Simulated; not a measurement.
## Charge state −1 of Pb_Ga in GaN (F-43m)

Wanted: the geometry of Pb_Ga at charge −1 in GaN (F-43m), and the states that it brings. We take a cell of 54 host atoms with 1 Ga taken out and 1 Pb put in.

Calculated with an electronic-structure code; plane-wave PAW DFT, r2SCAN; relaxation and single points of a defect supercell at fixed charge in a uniform background.

## Step 1: The structure

The cell holds 54 atoms: 26 Ga, 27 N and 1 Pb. Its edges and angles: a = 9.542 Å, b = 9.542 Å, c = 9.542 Å, α = 60.0°, β = 60.0°, γ = 60.0°. It derives from GaN (space group F-43m). Nearest the centre at fractional (0.333, 0.667, 0.667): Pb35 at 0.00 Å, N30 at 1.95 Å, N18 at 1.95 Å, N34 at 1.95 Å, N36 at 1.95 Å, Ga33 at 3.18 Å, Ga17 at 3.18 Å, Ga29 at 3.18 Å. The cell carries charge −1.

Structure file:

```xyz
54
Lattice="0.0000 6.7473 6.7473 6.7473 0.0000 6.7473 6.7473 6.7473 0.0000" Properties=species:S:1:pos:R:3 pbc="T T T"
Ga    0.0000    0.0000    0.0000
N     1.1245    1.1245    1.1245
Ga    2.2491    2.2491    0.0000
N     3.3736    3.3736    1.1245
Ga    4.4982    4.4982    0.0000
N     5.6227    5.6227    1.1245
Ga    2.2491    0.0000    2.2491
N     3.3736    1.1245    3.3736
Ga    4.4982    2.2491    2.2491
N     5.6227    3.3736    3.3736
Ga    6.7473    4.4982    2.2491
N     7.8718    5.6227    3.3736
Ga    4.4982    0.0000    4.4982
N     5.6227    1.1245    5.6227
Ga    6.7473    2.2491    4.4982
N     7.8718    3.3736    5.6227
Ga    8.9964    4.4982    4.4982
N    10.1209    5.6227    5.6227
Ga    0.0000    2.2491    2.2491
N     1.1245    3.3736    3.3736
Ga    2.2491    4.4982    2.2491
N     3.3736    5.6227    3.3736
Ga    4.4982    6.7473    2.2491
N     5.6227    7.8718    3.3736
Ga    2.2491    2.2491    4.4982
N     3.3736    3.3736    5.6227
Ga    4.4982    4.4982    4.4982
N     5.6227    5.6227    5.6227
Ga    6.7473    6.7473    4.4982
N     7.8718    7.8718    5.6227
Ga    4.4982    2.2491    6.7473
N     5.6227    3.3736    7.8718
Ga    6.7473    4.4982    6.7473
N     7.8718    5.6227    7.8718
Pb    8.9964    6.7473    6.7473
N    10.1209    7.8718    7.8718
Ga    0.0000    4.4982    4.4982
N     1.1245    5.6227    5.6227
Ga    2.2491    6.7473    4.4982
N     3.3736    7.8718    5.6227
Ga    4.4982    8.9964    4.4982
N     5.6227   10.1209    5.6227
Ga    2.2491    4.4982    6.7473
N     3.3736    5.6227    7.8718
Ga    4.4982    6.7473    6.7473
N     5.6227    7.8718    7.8718
Ga    6.7473    8.9964    6.7473
N     7.8718   10.1209    7.8718
Ga    4.4982    4.4982    8.9964
N     5.6227    5.6227   10.1209
Ga    6.7473    6.7473    8.9964
N     7.8718    7.8718   10.1209
Ga    8.9964    8.9964    8.9964
N    10.1209   10.1209   10.1209
```

Known beforehand: the electronic dielectric constant, 6.00, and the static one, 10.56, computed on the host (DFPT, PBEsol, on the r2SCAN cell), and a cell off the functional's own equilibrium shifts the ionic part.

The cell's shortest repeat is 9.5 Å.

## Step 2: Relaxing the atoms, r2SCAN

Random displacements of about 0.05 Å break the site symmetry at the start, so that the relaxation can reach a distorted minimum if there is one. Forces are taken on a 2×2×2 shifted mesh. The cell holds 1 electron more than the neutral one, with a uniform background that keeps it neutral on the whole.

File qm1.relax/input.yaml:

```yaml
crystal:
  lattice:
    - [0.0, 6.74729083, 6.74729083]
    - [6.74729083, 0.0, 6.74729083]
    - [6.74729083, 6.74729083, 0.0]
  atoms:
    - { symbol: Ga, position: [0.0, 0.0, 0.0] }
    - { symbol: "N", position: [0.08333333, 0.08333333, 0.08333333] }
    - { symbol: Ga, position: [0.0, 0.0, 0.33333333] }
    - { symbol: "N", position: [0.08333333, 0.08333333, 0.41666667] }
    - { symbol: Ga, position: [0.0, 0.0, 0.66666667] }
    - { symbol: "N", position: [0.08333333, 0.08333333, 0.75] }
    - { symbol: Ga, position: [0.0, 0.33333333, 0.0] }
    - { symbol: "N", position: [0.08333333, 0.41666667, 0.08333333] }
    - { symbol: Ga, position: [0.0, 0.33333333, 0.33333333] }
    - { symbol: "N", position: [0.08333333, 0.41666667, 0.41666667] }
    - { symbol: Ga, position: [0.0, 0.33333333, 0.66666667] }
    - { symbol: "N", position: [0.08333333, 0.41666667, 0.75] }
    - { symbol: Ga, position: [0.0, 0.66666667, 0.0] }
    - { symbol: "N", position: [0.08333333, 0.75, 0.08333333] }
    - { symbol: Ga, position: [0.0, 0.66666667, 0.33333333] }
    - { symbol: "N", position: [0.08333333, 0.75, 0.41666667] }
    - { symbol: Ga, position: [0.0, 0.66666667, 0.66666667] }
    - { symbol: "N", position: [0.08333333, 0.75, 0.75] }
    - { symbol: Ga, position: [0.33333333, 0.0, 0.0] }
    - { symbol: "N", position: [0.41666667, 0.08333333, 0.08333333] }
    - { symbol: Ga, position: [0.33333333, 0.0, 0.33333333] }
    - { symbol: "N", position: [0.41666667, 0.08333333, 0.41666667] }
    - { symbol: Ga, position: [0.33333333, 0.0, 0.66666667] }
    - { symbol: "N", position: [0.41666667, 0.08333333, 0.75] }
    - { symbol: Ga, position: [0.33333333, 0.33333333, 0.0] }
    - { symbol: "N", position: [0.41666667, 0.41666667, 0.08333333] }
    - { symbol: Ga, position: [0.33333333, 0.33333333, 0.33333333] }
    - { symbol: "N", position: [0.41666667, 0.41666667, 0.41666667] }
    - { symbol: Ga, position: [0.33333333, 0.33333333, 0.66666667] }
    - { symbol: "N", position: [0.41666667, 0.41666667, 0.75] }
    - { symbol: Ga, position: [0.33333333, 0.66666667, 0.0] }
    - { symbol: "N", position: [0.41666667, 0.75, 0.08333333] }
    - { symbol: Ga, position: [0.33333333, 0.66666667, 0.33333333] }
    - { symbol: "N", position: [0.41666667, 0.75, 0.41666667] }
    - { symbol: Pb, position: [0.33333333, 0.66666667, 0.66666667] }
    - { symbol: "N", position: [0.41666667, 0.75, 0.75] }
    - { symbol: Ga, position: [0.66666667, 0.0, 0.0] }
    - { symbol: "N", position: [0.75, 0.08333333, 0.08333333] }
    - { symbol: Ga, position: [0.66666667, 0.0, 0.33333333] }
    - { symbol: "N", position: [0.75, 0.08333333, 0.41666667] }
    - { symbol: Ga, position: [0.66666667, 0.0, 0.66666667] }
    - { symbol: "N", position: [0.75, 0.08333333, 0.75] }
    - { symbol: Ga, position: [0.66666667, 0.33333333, 0.0] }
    - { symbol: "N", position: [0.75, 0.41666667, 0.08333333] }
    - { symbol: Ga, position: [0.66666667, 0.33333333, 0.33333333] }
    - { symbol: "N", position: [0.75, 0.41666667, 0.41666667] }
    - { symbol: Ga, position: [0.66666667, 0.33333333, 0.66666667] }
    - { symbol: "N", position: [0.75, 0.41666667, 0.75] }
    - { symbol: Ga, position: [0.66666667, 0.66666667, 0.0] }
    - { symbol: "N", position: [0.75, 0.75, 0.08333333] }
    - { symbol: Ga, position: [0.66666667, 0.66666667, 0.33333333] }
    - { symbol: "N", position: [0.75, 0.75, 0.41666667] }
    - { symbol: Ga, position: [0.66666667, 0.66666667, 0.66666667] }
    - { symbol: "N", position: [0.75, 0.75, 0.75] }
  host:
    repeats: [3, 3, 3]
    atoms:
      - { symbol: Ga, position: [0.0, 0.0, 0.0] }
      - { symbol: "N", position: [0.25, 0.25, 0.25] }
total_charge: -1
basis:
  ecutwfc: 500
  xc_grid: 2
hamiltonian:
  xc: r2scan
  pseudopotentials: { kind: paw, paw: { folder: soft_1 } }
kpoints:
  mp_grid: { grid: [2, 2, 2], shift: [0.5, 0.5, 0.5] }
scf:
  occupations: { method: fixed }
  max_iter: 100
output:
  forces: true
  charged_corrections:
    epsilon: 6.0
    static_epsilon: 10.56
    defect_position: [0.333333, 0.666667, 0.666667]
relax:
  f_tol: 0.02
  max_steps: 80
  random_displacement: { amplitude: 0.05, seed: 2916 }
checkpoint:
  write: "../qm1.relax.run"
  compress: false
  write_wavefunctions: true
  write_every: 100000
```

Run with:

```console
$ dft run input.yaml --threads 4 --pin off --max-ram 15073MiB --backend cpu --events-out ev --progress --plain --runs-dir out
```

Numbers of over 12 decimals in the logs are rounded to 6 here.

The log of the run:

```text
[... repeated set-up lines and file paths are left out, and long positions are rounded to six places ...]
Engine: dft, aarch64-unknown-linux-gnu
Pseudopotentials: kind: paw
Pseudopotential: Ga, paw, valence charge 13, recommended cutoff 500 eV (meta_gga), soft_1/Ga.paw
Pseudopotential: N, paw, valence charge 5, recommended cutoff 500 eV (meta_gga), soft_1/N.paw
Pseudopotential: Pb, paw, valence charge 14, recommended cutoff 500 eV (meta_gga), soft_1/Pb.paw
Functional definition: r2SCAN
  parameter k0 = 0.174
  parameter k1 = 0.065
  parameter a1 = 4.9479
  exchange = r2scan_x(k0 = k0, k1 = k1, a1 = a1)
  correlation = r2scan_c
Crystal: 54 atoms, lattice volume = 614.353 Å³
Basis set: ecut = 500 eV, 15593 PW (Γ), exchange–correlation on 144×144×144 points (8 copies of the dense FFT grid, shifted against one another)
Bands: 298, of which v1, the nominal top of the filled ones, is band 244 counted from 1 (243 counted from 0)
Symmetry: 1 space group operations
k-points: 4 of 8 (time reversal used)
Non-local potential: Ga, projectors of the file, l = 0: 2, l = 1: 2, l = 2: 3, l = 3: 1
Non-local potential: N, projectors of the file, l = 0: 2, l = 1: 2, l = 2: 1
Non-local potential: Pb, projectors of the file, l = 0: 2, l = 1: 2, l = 2: 2, l = 3: 1
PAW form: soft (Blöchl's): semilocal exchange-correlation on the pseudo side does not see the compensation charge
PAW frozen core: Ga, regenerated for the run's functional (the file was generated under x = pbe(κ = 0.804, μ = 0.219515), c = pbe(β = 0.066725))
PAW frozen core: N, regenerated for the run's functional (the file was generated under x = pbe(κ = 0.804, μ = 0.219515), c = pbe(β = 0.066725))
PAW frozen core: Pb, regenerated for the run's functional (the file was generated under x = pbe(κ = 0.804, μ = 0.219515), c = pbe(β = 0.066725))
PAW one-centre angular grid: Ga, 590 points (default); XC on 160 Gauss nodes
PAW one-centre angular grid: N, 302 points (default); XC on 160 Gauss nodes
PAW one-centre angular grid: Pb, 590 points (default); XC on 160 Gauss nodes
Initial density: superposition of atomic densities (chi_scale 0.1, normalization cell, long waves kept (reshape's long-wave potential 0.19 eV rms))
Initial wavefunctions: pseudopotential atomic-orbital guess
Functional: x = r2scan, c = r2scan; τ floored in thin density (d = 2e-4 eV/Å³)
SCF iter   1: F=—  HF=-120886.385512 eV  |F-HF|=—  |Δ(HF+E_count)|=         —  Δρ=1.12e-1  dr2=7.14e1  dr2_τ=8.27e0  ethr=3.10e-3  ⟨swp⟩=5.0  Hψ=3639  notcnv=0  defer=202
preconditioner: auto → Resta (q_TF=auto, 2.626 Å⁻¹)  ε∞=4.5  [insulator: Δε(μ)=0.587 eV  Ē_g=17.730 eV  n_scr=168 (ndim 8)  ℏωp=33.1 eV  f_vac=0.000  ε∞_Penn≈4.5]
SCF iter   2: F=—  HF=-120871.788946 eV  |F-HF|=—  |Δ(HF+E_count)|=    1.46e1  Δρ=4.96e-2  dr2=9.27e0  dr2_τ=1.08e0  ethr=3.10e-3  ⟨swp⟩=3.2  Hψ=2330  notcnv=0  defer=206
SCF iter   3: F=—  HF=-120872.787110 eV  |F-HF|=—  |Δ(HF+E_count)|=   9.98e-1  Δρ=1.80e-2  dr2=1.42e0  dr2_τ=9.60e-2  ethr=1.90e-3  ⟨swp⟩=3.2  Hψ=1376  notcnv=0  defer=203
SCF iter   4: F=—  HF=-120872.740290 eV  |F-HF|=—  |Δ(HF+E_count)|=   4.68e-2  Δρ=3.01e-3  dr2=5.29e-2  dr2_τ=4.67e-3  ethr=2.91e-4  ⟨swp⟩=4.0  Hψ=2287  notcnv=0  defer=208
SCF iter   5: F=—  HF=-120872.758670 eV  |F-HF|=—  |Δ(HF+E_count)|=   1.84e-2  Δρ=2.35e-3  dr2=1.84e-2  dr2_τ=1.00e-3  ethr=1.08e-5  ⟨swp⟩=3.2  Hψ=1995  notcnv=0  defer=208
SCF iter   6: F=—  HF=-120872.754540 eV  |F-HF|=—  |Δ(HF+E_count)|=   4.13e-3  Δρ=5.44e-4  dr2=1.85e-3  dr2_τ=7.88e-5  ethr=3.77e-6  ⟨swp⟩=2.0  Hψ=1957  notcnv=0  defer=208
SCF iter   7: F=—  HF=-120872.754639 eV  |F-HF|=—  |Δ(HF+E_count)|=   9.90e-5  Δρ=1.37e-4  dr2=9.77e-5  dr2_τ=6.30e-6  ethr=3.80e-7  ⟨swp⟩=2.0  Hψ=2174  notcnv=0  defer=208
SCF iter   8: F=—  HF=-120872.754672 eV  |F-HF|=—  |Δ(HF+E_count)|=   3.35e-5  Δρ=6.20e-5  dr2=2.06e-5  dr2_τ=2.61e-6  ethr=2.00e-8  ⟨swp⟩=3.0  Hψ=2195  notcnv=0  defer=208
SCF iter   9: F=-120872.754678 eV  HF=-120872.754679 eV  |F-HF|=1.69e-6  |Δ(HF+E_count)|=   7.07e-6  Δρ=1.97e-5  dr2=2.84e-6  dr2_τ=2.32e-7  ethr=2.05e-9  ⟨swp⟩=5.5  Hψ=4295  notcnv=0
SCF 1 converged in 9 iterations: F = -120872.754678 eV  dr2 = 2.84e-6
  greatest PAW one-centre occupation: 0.994 electrons in one spin orbital (limit 2), on the Ga atom at site 38 (counted from 0), in its partial waves of l = 2
relax step   1: F+E_penalty+E_count = -120872.75467758 eV  Δ(F+E_penalty+E_count) = +0.000e0 eV  max|allowed force component| = 4.196e0 eV/Å  Δτ_max = 0.0000 Å  (9 SCF iters, dr2 threshold 1.00e-5 eV, accepted)
[... the SCF cycles and remarks between the steps are left out from here to the last step ...]
relax step   2: F+E_penalty+E_count = -120876.29223527 eV  Δ(F+E_penalty+E_count) = -3.538e0 eV  max|allowed force component| = 1.607e0 eV/Å  Δτ_max = 0.1944 Å  (7 SCF iters, dr2 threshold 1.00e-4 eV, accepted)
relax step   3: F+E_penalty+E_count = -120877.19337897 eV  Δ(F+E_penalty+E_count) = -9.011e-1 eV  max|allowed force component| = 4.629e-1 eV/Å  Δτ_max = 0.1067 Å  (6 SCF iters, dr2 threshold 1.00e-4 eV, accepted)
relax step   4: F+E_penalty+E_count = -120877.27194947 eV  Δ(F+E_penalty+E_count) = -7.857e-2 eV  max|allowed force component| = 1.823e-1 eV/Å  Δτ_max = 0.0809 Å  (6 SCF iters, dr2 threshold 1.78e-5 eV, accepted)
relax step   5: F+E_penalty+E_count = -120877.28627338 eV  Δ(F+E_penalty+E_count) = -1.432e-2 eV  max|allowed force component| = 2.520e-2 eV/Å  Δτ_max = 0.0268 Å  (6 SCF iters, dr2 threshold 2.76e-6 eV, accepted)
SCF iter   1: F=—  HF=-120877.285870 eV  |F-HF|=—  |Δ(HF+E_count)|=         —  Δρ=4.97e-4  dr2=9.56e-4  dr2_τ=3.66e-3  ethr=1.59e-6  ⟨swp⟩=5.0  Hψ=2720  notcnv=0  defer=208
SCF iter   2: F=—  HF=-120877.286577 eV  |F-HF|=—  |Δ(HF+E_count)|=   7.07e-4  Δρ=2.53e-4  dr2=1.92e-4  dr2_τ=1.70e-5  ethr=1.96e-7  ⟨swp⟩=2.8  Hψ=2273  notcnv=0  defer=207
SCF iter   3: F=—  HF=-120877.286580 eV  |F-HF|=—  |Δ(HF+E_count)|=   3.20e-6  Δρ=1.10e-4  dr2=4.73e-5  dr2_τ=2.82e-6  ethr=3.94e-8  ⟨swp⟩=2.0  Hψ=1915  notcnv=0  defer=193
SCF iter   4: F=—  HF=-120877.286518 eV  |F-HF|=—  |Δ(HF+E_count)|=   6.17e-5  Δρ=2.42e-5  dr2=2.93e-6  dr2_τ=2.86e-7  ethr=9.69e-9  ⟨swp⟩=2.0  Hψ=1963  notcnv=0  defer=193
SCF iter   5: F=—  HF=-120877.286519 eV  |F-HF|=—  |Δ(HF+E_count)|=   6.75e-7  Δρ=1.03e-5  dr2=6.62e-7  dr2_τ=9.18e-8  ethr=6.01e-10  ⟨swp⟩=2.2  Hψ=1976  notcnv=0  defer=193
SCF iter   6: F=-120877.286519 eV  HF=-120877.286519 eV  |F-HF|=4.55e-8  |Δ(HF+E_count)|=   3.56e-8  Δρ=3.71e-6  dr2=8.18e-8  dr2_τ=1.20e-8  ethr=2.05e-11  ⟨swp⟩=3.2  Hψ=4399  notcnv=0
SCF 6 converged in 6 iterations: F = -120877.286519 eV  dr2 = 8.18e-8
relax step   6: F+E_penalty+E_count = -120877.28651915 eV  Δ(F+E_penalty+E_count) = -2.458e-4 eV  max|allowed force component| = 9.813e-3 eV/Å  Δτ_max = 0.0062 Å  (6 SCF iters, accepted)
NSCF: frozen V_eff on 4 k-points
the band table was solved once a step of the walk had ended and its energy, with any forces and stress, was formed, with the checks that follow a solve (4714 applications of the Hamiltonian). They found nothing against the state; [...]
iter 1 solved again at ethr=1.68e-11 eV; its pass at ethr=3.10e-3 eV (dr2=8.21e-8 eV) is discarded
SCF iter   1: F=—  HF=-120877.286519 eV  |F-HF|=—  |Δ(HF+E_count)|=         —  Δρ=3.71e-6  dr2=8.19e-8  dr2_τ=1.20e-8  ethr=1.68e-11  ⟨swp⟩=1.0  Hψ=3312  notcnv=0
SCF iter   2: F=-120877.286519 eV  HF=-120877.286519 eV  |F-HF|=5.52e-9  |Δ(HF+E_count)|=   5.34e-9  Δρ=1.39e-6  dr2=1.02e-8  dr2_τ=2.27e-9  ethr=1.68e-11  ⟨swp⟩=4.0  Hψ=3371  notcnv=0
SCF 7 converged in 2 iterations: F = -120877.286519 eV  dr2 = 1.02e-8
NSCF: frozen V_eff on 4 k-points
the band table was solved once a step of the walk had ended and its energy, with any forces and stress, was formed, with the checks that follow a solve (3594 applications of the Hamiltonian). They found nothing against the state; [...]
SCF converged after 2 iterations
Free energy (F): -120877.286519 eV
Harris-Foulkes:  -120877.286519 eV  (|F-HF|=5.52e-9)
Internal energy: -120877.286519 eV  (E = F + TS)
E sigma→0 (E₀):  -120877.286519 eV
Fermi energy:    12.500228 eV
--- Per-component energies (eV) ---
  E_band       = -268.372977
  E_kinetic    = 6717.188580
  E_local      = -37645.226847  (includes V_loc(G=0)·N_el)
  E_nonlocal   = -1033.956109
  E_hartree    = 23716.625185
  E_xc         = -3284.870339
  E_vxc        = -3903.798337  (∫ρ·V_xc dr)
  E_paw        = -66227.188745  (= ΣΔE_a)
  E_vpaw       = -12051.460027  (= ΣTr[D̂ρ^β])
  E_aug_tail   = 0.000462  (compensation charges beyond the density's cutoff)
  E_vtau       = 215.628804  (kinetic-family band-sum trace: ∫τ·v_τ [+ j·A + Jᵃ·Aᵃ] dr)
  E_ewald      = -43103.046060
  E_core_change = -16.812647  (= ΣΔE_core)
  E_smearing   = -0.000000  (= −TS)
  E_closure    = 0.000000  (closes the sum)
  E_deformation_potential = -18.398760  (in the stress; not in F)
  Σ components = -120877.286519   (vs F -120877.286519, Δ=0.00e0)
--- Forces (eV/Å), atoms counted from 1 ---
  atom   1  Ga    -0.00016762    -0.00032296    -0.00079614
  atom   2  N     -0.00010574     0.00027072    -0.00024780
  [... 14 atoms left out ...]
  atom  17  Ga    -0.00003779     0.00282594     0.00212073
  atom  18  N     -0.00890894    -0.00152546    -0.00437486
  [... 6 atoms left out ...]
  atom  25  Ga     0.00039201     0.00216201    -0.00009567
  [... 3 atoms left out ...]
  atom  29  Ga     0.00225782    -0.00138619     0.00245893
  atom  30  N     -0.00094088    -0.00976088    -0.00055108
  [... 2 atoms left out ...]
  atom  33  Ga     0.00339964     0.00263661    -0.00096314
  atom  34  N     -0.00411435    -0.00275335    -0.00897076
  atom  35  Pb     0.00067239     0.00063061     0.00094294
  atom  36  N      0.00529175     0.00663596     0.00532451
  [... 10 atoms left out ...]
  atom  47  Ga    -0.00022178     0.00220961     0.00076677
  [... 7 atoms left out ...]
  max |Σ_I F_I| component: 5.34e-3 eV/Å
--- Charged-cell corrections in eV (Makov–Payne, q = -1.000 e, ε = 10.560) ---
  F (periodic)     = -120877.286519  (uncorrected; the corrections below are reported, never added to it)
  E_corr1          = +0.231646  (monopole, q²α_M/2εL)
  F Makov-Payne    = -120877.054873  (F + E_corr1; no measured alignment; for a localised charge, not one spread in a band: unchecked)
  no potential alignment in this run, which stands beside a crystal: run the host's input off dft write-host-input, and read the two finished runs by dft place-levels (neither reads a slab, a wire or a sheet, whose cell leaves a vacuum)
--- Band table (eV) ---
  k-point 0: bands = ["-7.0346", "-6.5836", "-6.4629", "-6.4622", [... 290 left out ...] "19.2463", "19.5219", "19.9254", "19.9256"]
  k-point 1: bands = ["-6.8507", "-6.6959", "-6.5497", "-6.4911", [... 290 left out ...] "18.9816", "19.3148", "19.5626", "19.7365"]
  [... further k-points left out ...]
--- Relaxed structure (6 steps of the walk, 6 accepted, 0 SCFs on fresh bases) ---
  F+E_penalty+E_count = -120877.28651915 eV   max|allowed force component| = 9.813e-3 eV/Å
  atoms:
    - { symbol: Ga, position: [5.896746838566453e-5, -8.422777887923927e-5, -0.000732] }
    - { symbol: N, position: [0.083345, 0.083460, 0.082814] }
    [... 14 atoms left out ...]
    - { symbol: Ga, position: [-0.004695, 0.667575, 0.666930] }
    - { symbol: N, position: [0.041615, 0.764035, 0.763370] }
    [... 6 atoms left out ...]
    - { symbol: Ga, position: [0.333790, 0.329039, 0.002654] }
    [... 3 atoms left out ...]
    - { symbol: Ga, position: [0.333807, 0.329026, 0.666957] }
    - { symbol: N, position: [0.430288, 0.375212, 0.763453] }
    [... 2 atoms left out ...]
    - { symbol: Ga, position: [0.333802, 0.667567, 0.328443] }
    - { symbol: N, position: [0.430221, 0.764025, 0.374785] }
    - { symbol: Pb, position: [0.333179, 0.666825, 0.666344] }
    - { symbol: N, position: [0.430350, 0.764147, 0.763492] }
    [... 10 atoms left out ...]
    - { symbol: Ga, position: [0.669491, 0.329032, 0.666952] }
    [... 7 atoms left out ...]
```

Run time: 6.2 min. Hardware: 4 threads of Arm Neoverse V1, shared host; peak memory 5.3 GiB.

The steps of the relaxation:

| step | energy less that of the first step (eV) | largest force component (eV/Å) |
| --- | --- | --- |
| 1 | 0.0000 | 4.1958 |
| 2 | -3.5376 | 1.6069 |
| 3 | -4.4387 | 0.4629 |
| 4 | -4.5173 | 0.1823 |
| 5 | -4.5316 | 0.0252 |
| 6 | -4.5318 | 0.0098 |

The atoms that moved most (Å, from the sites as typed, ahead of the random displacement, the mean shift of all atoms taken out):

| atom | dx | dy | dz | length |
| --- | --- | --- | --- | --- |
| N36 | 0.188 | 0.188 | 0.188 | 0.326 |
| N30 | -0.187 | 0.187 | -0.188 | 0.325 |
| N18 | 0.186 | -0.187 | -0.187 | 0.323 |
| N34 | -0.186 | -0.187 | 0.186 | 0.323 |
| Ga31 | 0.026 | 0.026 | 0.010 | 0.038 |
| Ga23 | 0.026 | 0.010 | 0.026 | 0.038 |
| Ga53 | 0.010 | 0.026 | 0.026 | 0.038 |
| Ga29 | -0.026 | 0.010 | -0.026 | 0.037 |

The largest force component ends at 0.0098 eV/Å, within the tolerance of 0.02 eV/Å. The energy fell by 4.53 eV, counted from the randomly displaced start.

Neighbours of Pb35 at the end:

| atom | distance (Å) |
| --- | --- |
| N34 | 2.272 |
| N18 | 2.272 |
| N30 | 2.272 |
| N36 | 2.272 |
| Ga31 | 3.216 |
| Ga53 | 3.216 |
| Ga25 | 3.216 |
| Ga47 | 3.216 |
| Ga13 | 3.217 |
| Ga23 | 3.217 |
| Ga51 | 3.217 |
| Ga5 | 3.217 |
| Ga21 | 3.217 |
| Ga29 | 3.217 |
| Ga17 | 3.218 |
| Ga33 | 3.218 |

(Continued in part 2 of 2.)

[Logs are printed without paths, hosts, clocks, repeated set-up lines and the standing remarks that a program may print on its own settings, such as how far it seeks lower states.]

[Hosts, paths, dates, database ids (printed as entryN), source tags and the programs' standing remarks are cut or masked in the printed files.]

[A defect's name tells the site on which it was built; relaxed atoms can leave that site.]

[For some hosts the program warned that the k-mesh of the response run may be too coarse for force constants and the static dielectric constant; such warnings are not shown here.]
